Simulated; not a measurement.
# Doping TiC (Fm-3m) with electrons and holes

How do λ and ρ of TiC (Fm-3m) move with the band filling?

Calculated with an electronic-structure code; DFT PBE, scalar-relativistic, plane waves, PAW; PAW set soft_1.

## 1. Set-up

Symmetry: Fm-3m, No. 225, cubic system. The conventional cell has a = 4.319 Å, b = 4.319 Å, c = 4.319 Å, α = 90.00°, β = 90.00°, γ = 90.00°. Nearest to Ti lie 6 C at 2.16 Å. Nearest to C lie 6 Ti at 2.16 Å. Farther neighbours are not listed.

Structure file:

```cif
data_structure
_symmetry_space_group_name_H-M 'Fm-3m'
_symmetry_Int_Tables_number 225
_cell_length_a 4.3186
_cell_length_b 4.3186
_cell_length_c 4.3186
_cell_angle_alpha 90.000
_cell_angle_beta 90.000
_cell_angle_gamma 90.000
_cell_volume 80.54
loop_
_atom_site_label
_atom_site_type_symbol
_atom_site_symmetry_multiplicity
_atom_site_Wyckoff_symbol
_atom_site_fract_x
_atom_site_fract_y
_atom_site_fract_z
_atom_site_occupancy
Ti1 Ti 4 a 0.00000 0.00000 0.00000 1
C1 C 4 b 0.50000 0.00000 0.00000 1
```

## 2. Relaxation

Lattice constant and positions set the bands and the force constants, so the cell is relaxed first.

Contents of input.yaml:

```yaml
crystal:
  lattice:
    - [0.0, 2.1593, 2.1593]
    - [2.1593, 0.0, 2.1593]
    - [2.1593, 2.1593, 0.0]
  atoms:
    - { symbol: Ti, position: [0.0, 0.0, 0.0] }
    - { symbol: C, position: [0.5, 0.5, 0.5] }
kpoints:
  mp_grid: { grid: [12, 12, 12] }
hamiltonian:
  xc: pbe
  pseudopotentials: { kind: paw, paw: { folder: soft_1 } }
scf:
  occupations: { method: gaussian, width: 0.1 }
output:
  forces: true
  stress: true
  eigenvalues: true
relax:
  adjacent_minimum: "off"
  f_tol: 0.005
  max_steps: 80
  cell: { stress_tol: 0.05 }
```

The run is started by

```console
> dft run input.yaml --threads 8 --pin off --max-ram 20480MiB --backend cpu --events-out ev --progress --plain --runs-dir out
```

Numbers of over 12 decimals in the logs are rounded to 6 here.

What it wrote:

```text
[the first part of the log is left out]
  E_hartree    = 326.556119
  E_xc         = -164.622148
  E_vxc        = -205.449987  (∫ρ·V_xc dr)
  E_paw        = -1140.795823  (= ΣΔE_a)
  E_vpaw       = -179.388474  (= ΣTr[D̂ρ^β])
  E_aug_tail   = -0.000057  (compensation charges beyond the density's cutoff)
  E_ewald      = -1392.917432
  E_smearing   = -0.001506  (= −TS)
  E_closure    = -0.000000  (closes the sum)
  Σ components = -2752.275271   (vs F -2752.275271, Δ=0.00e0)
--- Forces (eV/Å), atoms counted from 1 ---
  atom   1  Ti    -0.00000000     0.00000000     0.00000000
  atom   2  C      0.00000000     0.00000000    -0.00000000
  max |Σ_I F_I| component: 1.16e-29 eV/Å
--- Stress (GPa, compression-positive) ---
        0.017325       0.000000      -0.000000
       -0.000000       0.017325       0.000000
       -0.000000      -0.000000       0.017325
  P = ⅓ Tr σ = 0.0173 GPa (0.173 kbar)
--- Band table (eV; the first three rows and the last of 72) ---
  k-point 0: bands = ["-41.9334", "-17.9728", "-17.9728", "-17.9728", "2.2223", "15.3112", "15.3112", "15.3112", "16.2947", "16.2947", "16.2947", "16.3359"]
  k-point 1: bands = ["-41.9285", "-18.0073", "-17.9760", "-17.9760", "2.3788", "14.5999", "14.8675", "14.8675", "15.6287", "15.6287", "16.6503", "17.6729"]
  k-point 2: bands = ["-41.9152", "-18.1008", "-17.9847", "-17.9847", "2.8310", "13.3105", "13.8142", "13.8142", "15.9044", "15.9044", "17.0596", "19.0943"]
  k-point 71: bands = ["-41.8358", "-18.2757", "-18.2757", "-18.1485", "5.0921", "11.4711", "11.4711", "11.9097", "17.4083", "17.4083", "18.1412", "19.7265"]
--- Relaxed structure (3 steps of the walk, 3 accepted, 1 SCFs on fresh bases) ---
  F+E_penalty+E_count = -2752.27527149 eV   max|allowed force component| = 1.210e-29 eV/Å   (the final SCF, on the basis selected at the relaxed cell)
  cell:  # Å, volume = 20.3311 Å³
    - [0, 2.166258, 2.166258]
    - [2.166258, 0, 2.166258]
    - [2.166258, 2.166258, 0]
  atoms:
    - { symbol: Ti, position: [0, 0, 0] }
    - { symbol: C, position: [0.500000, 0.500000, 0.500000] }
```

It took 1 s on 8 threads of AMD EPYC 9B14 (Zen 4), shared host; peak memory 0.39 GiB.

Step by step:

```
step  energy less that of the first step (eV)  largest force component (eV/Å)  pressure (GPa)  volume (Å³)
   1                                   0.0000                          0.0000            2.48        20.14
   2                                  -0.0012                          0.0000            0.32        20.31
   3                                  -0.0012                          0.0000            0.00        20.33
   4                                  -0.0015                          0.0000            0.02        20.33
```

The log counts 1 steps on a newly chosen plane-wave basis, not all of them marked here; energy and pressure can jump at such steps.

```
conventional cell, symmetrised  before  after  change
                         a (Å)   4.319  4.333  +0.3 %
                         b (Å)   4.319  4.333  +0.3 %
                         c (Å)   4.319  4.333  +0.3 %
              volume (Å³/atom)   10.07  10.17  +1.0 %
```

The relaxed structure:

```xyz
2
Lattice="0.0000 2.1663 2.1663 2.1663 0.0000 2.1663 2.1663 2.1663 0.0000" Properties=species:S:1:pos:R:3 pbc="T T T"
Ti    0.0000    0.0000    0.0000
C     2.1663    2.1663    2.1663
```

Numbers from this step:

| Quantity | Value |
| --- | --- |
| pressure | 0.01732 GPa |
| volume per atom | 10.17 Å³/atom |
| metallic on mesh | yes |
| gap on the k-mesh | 0 eV |

The largest force is now zero by symmetry and the largest stress component 0.017 GPa, small enough for phonons.

## 3. Electron–phonon run: q 4×4×4, k 12×12×12, scattering 16×16×16

Phonons, couplings and the Boltzmann equation in one run.

Contents of input.yaml:

```yaml
crystal:
  lattice:
    - [0.0, 2.1662575828, 2.1662575828]
    - [2.1662575828, 0.0, 2.1662575828]
    - [2.1662575828, 2.1662575828, 0.0]
  atoms:
    - { symbol: Ti, position: [0.0, 0.0, 0.0] }
    - { symbol: C, position: [0.5, 0.5, 0.5] }
kpoints:
  mp_grid: { grid: [12, 12, 12] }
hamiltonian:
  xc: pbe
  pseudopotentials: { kind: paw, paw: { folder: soft_1 } }
scf:
  occupations: { method: methfessel_paxton, width: 0.2 }
output:
  eigenvalues: true
phonons:
  method: dfpt
  qmesh: [4, 4, 4]
  temperatures: { t_max: 1000, t_step: 50 }
  qpath:
    path:
      - [[0.0, 0.0, 0.0], [0.5, 0.0, 0.5], [0.625, 0.25, 0.625]]
      - [[0.375, 0.375, 0.75], [0.0, 0.0, 0.0], [0.5, 0.5, 0.5], [0.5, 0.25, 0.75], [0.5, 0.0, 0.5]]
    npoints: 10
  electrical_resistivity:
    mesh: [16, 16, 16]
    temperatures: [50.0, 80.0, 100.0, 150.0, 200.0, 273.0, 300.0, 400.0, 500.0, 600.0]
  superconductivity: { mesh: [16, 16, 16], eliashberg_equations: false }
```

What it wrote:

```text
[...]
Crystal: 2 atoms, lattice volume = 20.331 Å³
Basis set: ecut = 420 eV, 411 PW (Γ), exchange–correlation on 48×48×48 points (8 copies of the dense FFT grid, shifted against one another)
Bands: 12, of which v1, the nominal top of the filled ones, is band 8 counted from 1 (7 counted from 0)
Symmetry: 48 space group operations
k-points: 72 of 1728
[...]
SCF iter   1: F=—  HF=-2753.332449 eV  |F-HF|=—  |Δ(HF+E_count)|=         —  Δρ=1.43e-1  dr2=5.46e0  ethr=3.10e-3  ⟨swp⟩=4.2  Hψ=3982  notcnv=0
[...]
SCF iter   8: F=-2752.274508 eV  HF=-2752.274508 eV  |F-HF|=1.82e-12  |Δ(HF+E_count)|=  2.16e-10  S|Δr|=    0.00e0  Δρ=1.22e-7  dr2=2.16e-12  ethr=1.00e-12  ⟨swp⟩=4.0  Hψ=3938  notcnv=0
SCF 1 converged in 8 iterations: F = -2752.274508 eV  dr2 = 2.16e-12
[...]
iter 1 solved again at ethr=2.58e-10 eV; its pass at ethr=3.10e-3 eV (dr2=4.12e-8 eV) is discarded
[...]
SCF iter   2: F=-2752.274508 eV  HF=-2752.274508 eV  |F-HF|=4.55e-13  |Δ(HF+E_count)|=  2.09e-11  S|Δr|=    0.00e0  Δρ=3.84e-8  dr2=1.81e-13  ethr=1.00e-12  ⟨swp⟩=2.9  Hψ=2008  notcnv=0
SCF 2 converged in 2 iterations: F = -2752.274508 eV  dr2 = 1.81e-13
phonons: the bands overlap, so this run is a metal and interpolates without the dipole-dipole term. If the crystal is really an insulator or semiconductor, its LO-TO splitting is missing
NSCF: frozen V_eff on 72 k-points
[...]
DFPT response loops at q = (0, 0, 0) (fractional): preconditioner auto → Kerker (q_TF=auto, 2.622 Å⁻¹) (partly filled bands, converged f_vac=0.000); β = 1.00, the filter's whole step (`scf.mixing.beta` (0.50) is not read by the response loops under this deck's `scf.mixing.preconditioner`; to damp them name `kerker` or `kerker_dos`, under which they read `scf.mixing.beta`, and type it under 1.00, their step now; both keys bind the ground state too); Broyden in place of MSR1
[...]
SCF iter   1: F=—  HF=-2753.332449 eV  |F-HF|=—  |Δ(HF+E_count)|=         —  Δρ=1.43e-1  dr2=5.46e0  ethr=3.10e-3  ⟨swp⟩=4.2  Hψ=3982  notcnv=0
[...]
SCF iter   8: F=-2752.274508 eV  HF=-2752.274508 eV  |F-HF|=1.36e-12  |Δ(HF+E_count)|=  2.16e-10  S|Δr|=    0.00e0  Δρ=1.21e-7  dr2=2.13e-12  ethr=1.00e-12  ⟨swp⟩=1.7  Hψ=2750  notcnv=0
SCF 3 converged in 8 iterations: F = -2752.274508 eV  dr2 = 2.13e-12
[...]
SCF converged after 8 iterations
Stability not checked: this state was not tested for a lower state beside it, because cold or Methfessel-Paxton smearing, or corrected tetrahedra, fill the levels in a way that the test cannot read (fill_not_monotonic; see scf.lower_state_search)
Free energy (F): -2752.274508 eV
[...]
Internal energy: -2752.274465 eV  (E = F + TS)
E sigma→0 (E₀):  -2752.274497 eV
Entropy (-TS):   -0.000043 eV (-0.021 meV/atom)
Fermi energy:    14.653454 eV
[...]
--- Band table (eV; the first three rows and the last of 72) ---
  k-point 0: bands = [... 4 lower, 2.2225, 15.3108, 15.3108, 15.3108, 16.2952, 16.2952, 16.2952, 16.3354]
  k-point 1: bands = [... 4 lower, 2.3790, 14.5998, 14.8674, 14.8674, 15.6283, 15.6283, 16.6505, 17.6728]
  k-point 2: bands = [... 4 lower, 2.8312, 13.3105, 13.8142, 13.8142, 15.9040, 15.9040, 17.0595, 19.0942]
  k-point 71: bands = [... 4 lower, 5.0924, 11.4711, 11.4711, 11.9099, 17.4080, 17.4080, 18.1406, 19.7260]
--- Phonons (Γ-DFPT): 2 representative perturbations + reference (Σ response iterations 8) ---
  ASR residual: 8.747e-5 → 0.000e0 eV/Å²; symmetrization residual: 3.955e-8 eV/Å²
  ASR residual per site (eV/Å²): 4.51e-5 8.75e-5
  Γ frequencies (cm⁻¹): 0.00 0.00 0.00 508.69 508.69 508.69
--- Phonons (arbitrary-q DFPT): 8 irreducible q on the 4×4×4 mesh ---
  q = [0.0000, 0.0000, 0.0000] (star 1, of the zone-centre solve; hermiticity 8.66e-9, symmetrization 1.54e-13): -0.00 -0.00 0.00 508.69 508.69 508.69
  q = [0.0000, 0.0000, 0.2500] (star 8, 2 solved perturbations on 936 of 1728 k-point pairs; hermiticity 8.01e-9, symmetrization 2.45e-13): 183.64 183.64 303.44 533.95 533.95 650.51
[...]
q = [0.0000, 0.2500, 0.2500] (star 6, 4 solved perturbations in 1608 linear systems a pass and spin channel, the states on 510 of 1728 k-point pairs; hermiticity 9.40e-9, symmetrization 4.09e-14): 205.52 205.52 293.34 504.28 504.28 645.57
[...]
sum rule: each row above includes the acoustic sum rule's correction from the zone centre's row sums; it moved no ω² by more than (1.41 cm⁻¹)²
  mesh force constants: q→R imaginary residual 4.57e-19; ASR residual 8.747e-5 → 0.000e0 eV/Å²; symmetrization residual 1.421e-14 eV/Å²
  interpolated dispersion: 62 rows × 6 modes
  density of states and harmonic sums: on the 24×24×24 q-mesh, interpolated from the force constants of a 4×4×4 supercell (no non-analytic term)
  largest difference from the sums on the solved wave vectors: F 8.55e-3 eV, S 1.26e-5 and C_V 4.02e-6 eV/K
  zero-point energy: 0.163615 eV/cell   skipped modes (ω ≤ 0): 3   left out of the sums: 3.62e-5 of the cell's modes: C_V's classical limit lies that fraction below 3 k_B per atom; for a crystal, a wire or a layer, F and S can be off by more, and a phonons.interpolated_qmesh denser along its periods is the remedy for the sampling
--- Electrical resistivity: potentials and phonons of a 4×4×4 supercell ---
  scattering by harmonic phonons alone, with no dipole-dipole term; scattering by other electrons, impurities, surfaces and spin disorder is left out, and so is spin–orbit coupling
  the resistivity is that of a variational response, whose dependence on the energy is improved iteratively
  at the Fermi level of each mesh (of a tensor a third of its trace):
           mesh   spin    states/(eV spin)  plasma energy (eV)         λ      λ_tr    ħω_log (meV)
       16×16×16                     0.1454              3.5363    0.2074    0.2202          48.792
          8×8×8                     1.5227              3.0377    0.3435    2.3115          48.412
          4×4×4                     0.0736              2.2023    0.0759    0.0761          52.351
  resistivity on the deck's mesh, µΩ·cm:
     T (K)       trace/3  mesh converged            xx            yy            zz    lowest order   relaxation time
     50.00     6.6973e-2              no     6.6974e-2     6.6974e-2     6.6973e-2       1.1728e-1         7.8390e-2
     80.00     4.1161e-1             yes     4.1161e-1     4.1161e-1     4.1161e-1       6.0024e-1         4.1490e-1
    100.00     8.7766e-1              no     8.7766e-1     8.7766e-1     8.7765e-1        1.1915e0         8.6003e-1
    150.00      2.9300e0              no      2.9300e0      2.9300e0      2.9300e0        3.6393e0          2.8352e0
    200.00      6.1256e0              no      6.1256e0      6.1256e0      6.1256e0        7.1430e0          5.9210e0
    273.00      1.1968e1              no      1.1968e1      1.1968e1      1.1968e1        1.3078e1          1.1537e1
    300.00      1.4262e1              no      1.4262e1      1.4262e1      1.4262e1        1.5344e1          1.3734e1
    400.00      2.2722e1              no      2.2722e1      2.2722e1      2.2722e1        2.3652e1          2.1827e1
    500.00      3.0782e1              no      3.0782e1      3.0782e1      3.0782e1        3.1647e1          2.9538e1
    600.00      3.8433e1              no      3.8433e1      3.8433e1      3.8432e1        3.9329e1          3.6860e1
  mean free path at 50 K (of a tensor a third of its trace): 5119 nm by what each carries, 3609 by the Fermi surface alone
[...]
the resistivity times a path that all electrons share, by the Fermi surface of the deck's mesh alone (a third of the trace): 2.417e-15 Ω·m²
  not converged in the mesh (λ; λ_tr; the resistivity at 50 K by 12.58 %; the resistivity at 100 K by 2.85 %; the resistivity at 150 K by 8.31 %; the resistivity at 200 K by 13.59 %; the resistivity at 273 K by 18.33 %; the resistivity at 300 K by 19.10 %; the resistivity at 400 K by 20.19 %; the resistivity at 500 K by 20.09 %; the resistivity at 600 K by 22.64 %): between neighbouring meshes, the two finest first,  [...]
  vibrations of 64 cells: unjudged by the run; compare a larger repeat
  the changes of the potential over all sites missed a rigid shift's by 0.00 % (the site terms' by 0.00 %)
  at the force constants' own smearing the fine mesh and the k-points of their solves give squared frequencies that differ by 2.8 % of the larger at the most, at (0, -0.5, -0.5)
--- Superconductivity: potentials and phonons of a 4×4×4 supercell ---
  pairing by harmonic phonons, in the closed forms alone; spin fluctuations are left out, and so is spin–orbit coupling
           mesh         λ    ħω_log (meV)  μ* declared at (meV)
       16×16×16    0.2074          48.792               56.626
          8×8×8    0.3435          48.412               55.624
          4×4×4    0.0759          52.351               58.688
  λ by the species' shares of the modes' patterns: Ti 0.0874, C 0.1200
  transition temperature on the deck's mesh (K), isotropic and anisotropic, restricted to the Fermi surface (FSR) and over the full bandwidth (FBW), and the last with the density of states resolved in a narrower window:
        μ*   McMillan   Allen–Dynes      iso. FSR      iso. FBW    aniso. FSR    aniso. FBW  narrow window
      0.08      0.010         0.010             -             -             -             -              -
      0.10      0.001         0.001             -             -             -             -              -
      0.12      0.000         0.000             -             -             -             -              -
      0.13      0.000         0.000             -             -             -             -              -
      0.14      0.000         0.000             -             -             -             -              -
      0.16      0.000         0.000             -             -             -             -              -
      0.20          -             -             -             -             -             -              -
  not judged without the Eliashberg equations: between neighbouring meshes, the two finest first, λ moves by 65.63 % and 77.91 %
  vibrations of 64 cells: unjudged by the run; compare a larger repeat
[...]
```

Elapsed: 83 s, on 8 threads; peak memory 3.2 GiB; 9.9 min of CPU time.

Reading the cycles: dr2 is the Hartree energy of the density residual (eV), the measure of convergence; HF is the Harris–Foulkes estimate of the energy, which meets the free energy F at convergence.

This step gave:

```
zero point energy                                                              : 0.1636 eV/cell
share of imaginary modes in the plain interpolation between solved wavevectors : 0
highest frequency, solved or plainly interpolated                              : 717.4 cm⁻¹
Debye temperature (second moment)                                              : 870 K
resistivity at 300 K                                                           : 14.26 μΩ cm
coupling constant λ                                                            : 0.2074
density of states at the Fermi level                                           : 0.1454 states/eV a spin and cell
log mean phonon energy ħω_log                                                  : 48.79 meV
transport coupling constant λ_tr                                               : 0.2202, 0.2202, 0.2202 (xx, yy, zz)
Drude plasma energy                                                            : 3.536, 3.536, 3.536 eV (xx, yy, zz)
resistivity times mean free path                                               : 24.17, 24.17, 24.17 × 10⁻¹⁶ Ω m² (xx, yy, zz)
second-moment phonon energy ħω₂                                                : 56.63 meV
coupling λ by branch                                                           : 0.0367, 0.0268, 0.0204, 0.0496, 0.0395, 0.0345 (branches by rank of frequency)
```

Solved on the 4×4×4 mesh alone; all other wavevectors are interpolated. Phonon branches along the path, in cm⁻¹:

```
    point  branch 1  branch 2  branch 3  branch 4  branch 5  branch 6
        Γ         0         0         0       509       509       509
  halfway       206       206       293       504       504       646
        X       282       282       354       512       512       579
  halfway       284       309       350       523       556       582
        U       283       337       360       550       583       634
jump to K       283       337       360       550       583       634
  halfway       205       223       335       530       565       662
        Γ         0         0         0       509       509       509
  halfway       184       184       303       534       534       650
        L       254       254       448       565       565       717
  halfway       277       295       410       569       582       683
        W       325       325       345       573       573       638
  halfway       299       316       346       538       580       583
        X       282       282       354       512       512       579
```

The phonon branches as a text plot (rows in cm⁻¹):

```
    702 |                                     ********
    673 |                  ******            *        ***
    643 |    *****        *      *          *            ***
    613 |         **     *        **       *                **
    583 |   *       ************          *        **************
    553 |  *           * *** *****  *    *   ********      ****
    523 |**       *******       *************                 ***
    493 |  *******
    463 |
    433 |                                      *******
    404 |                   ***                       **
    374 |                 **   *              *         *
    344 |        **********     *            *           ********
    314 |       *      *   **               *          ********
    284 |      *  ********** **  *                  *****     ***
    254 |    **  *          ****           *   ******
    224 |       *              ** **          *
    194 |   *  *                **        * **
    164 |    **                  ****      *
    135 |  **                     **     **
    105 |  *                        *
     75 | *                          *  **
     45 | *                          *  *
     15 |*                            **
         Γ           X  U|K            Γ         L        W     X
```

(Part 1 of 7 ends here.)

[Logs are printed without paths, hosts, clocks, repeated set-up lines and the standing remarks that a program may print on its own settings, such as how far it seeks lower states.]

[Hosts, paths, dates, database ids (printed as entryN), source tags and the programs' standing remarks are cut or masked in the printed files.]
